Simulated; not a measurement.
# A computed optical spectrum

Method: PBE, independent particles, with spin-orbit coupling, line width 0.15 eV (Gaussian); metals get a typed carrier damping. The response is along the first axis of the cell.

(E (eV), absorbance (%)): (0.00, 0.00), (0.25, 0.00), (0.50, 0.00), (0.75, 0.00), (1.00, 0.00), (1.25, 0.00), (1.50, 0.00), (1.75, 0.00), (2.00, 0.00), (2.25, 0.00), (2.50, 0.28), (2.75, 0.59), (3.00, 0.64), (3.25, 0.75), (3.50, 1.06), (3.75, 1.34), (4.00, 1.09), (4.25, 1.63), (4.50, 1.53), (4.75, 1.74), (5.00, 2.09), (5.25, 2.58), (5.50, 6.86), (5.75, 19.09), (6.00, 16.57), (6.25, 10.12), (6.50, 10.62), (6.75, 10.80), (7.00, 5.41), (7.25, 7.21), (7.50, 8.60), (7.75, 5.45), (8.00, 5.07), (8.25, 4.96), (8.50, 4.67), (8.75, 4.63), (9.00, 4.81), (9.25, 3.22), (9.50, 5.07), (9.75, 4.96), (10.00, 5.01), (10.25, 6.08), (10.50, 4.05), (10.75, 2.91), (11.00, 2.99), (11.25, 3.35), (11.50, 3.19), (11.75, 3.30), (12.00, 3.56)

Task: To which candidate does it belong?
A. Sn2SO sheet (Pm)
B. H2PtO2 sheet (C2/m)
C. CaH2S2 sheet (P-3m1)

Result: B. H2PtO2 sheet (C2/m): least direct gap 2.52 eV, static polarisability 1.48 Å, strongest peak along the first axis at 5.83 eV. The others: Sn2SO sheet (Pm), least direct gap 1.93 eV, static polarisability 3.34 Å, strongest peak along the first axis at 3.59 eV; CaH2S2 sheet (P-3m1), least direct gap 3.82 eV, static polarisability 1.29 Å, strongest peak along the first axis at 6.99 eV.

Note: cells built here by substitution need not match a known phase.

Wall times in the study that this comes from, which may hold more runs than are used here (cutoff 420 eV), on shared hosts:

| run | level | formula | atoms | k-mesh | dense mesh | hardware | wall time |
| --- | --- | --- | --- | --- | --- | --- | --- |
| cell relaxation | PBE | H2PtO2 | 5 | 9×9×1 | – | 4 threads of Intel Xeon Platinum 8375C at 2.90GHz (Ice Lake) | 3 min |
| SCF and bands | PBE | H2PtO2 | 5 | 9×7×1 | – | 4 threads of Intel Xeon Platinum 8375C at 2.90GHz (Ice Lake) | 3.3 s |
| SCF and optical response | PBE, spin-orbit | H2PtO2 | 5 | 9×7×1 | 14×10×1 | 4 threads of Intel Xeon Platinum 8375C at 2.90GHz (Ice Lake) | 2.5 min |
| cell relaxation | PBE | Sn2SO | 4 | 7×7×1 | – | 4 threads of Intel Xeon Platinum 8488C (Sapphire Rapids) | 2 min |
| SCF and bands | PBE | Sn2SO | 4 | 6×7×1 | – | 4 threads of Intel Xeon Platinum 8488C (Sapphire Rapids) | 11 s |
| SCF and optical response | PBE, spin-orbit | Sn2SO | 4 | 6×7×1 | 10×14×1 | 4 threads of Intel Xeon Platinum 8488C (Sapphire Rapids) | 13 min |
| cell relaxation | PBE | CaH2S2 | 5 | 7×7×1 | – | 4 threads of Intel Xeon Platinum 8488C (Sapphire Rapids) | 15 s |
| SCF and bands | PBE | CaH2S2 | 5 | 7×7×1 | – | 4 threads of Intel Xeon Platinum 8488C (Sapphire Rapids) | 4.4 s |
| SCF and optical response | PBE, spin-orbit | CaH2S2 | 5 | 7×7×1 | 12×12×1 | 4 threads of Intel Xeon Platinum 8488C (Sapphire Rapids) | 2.5 min |
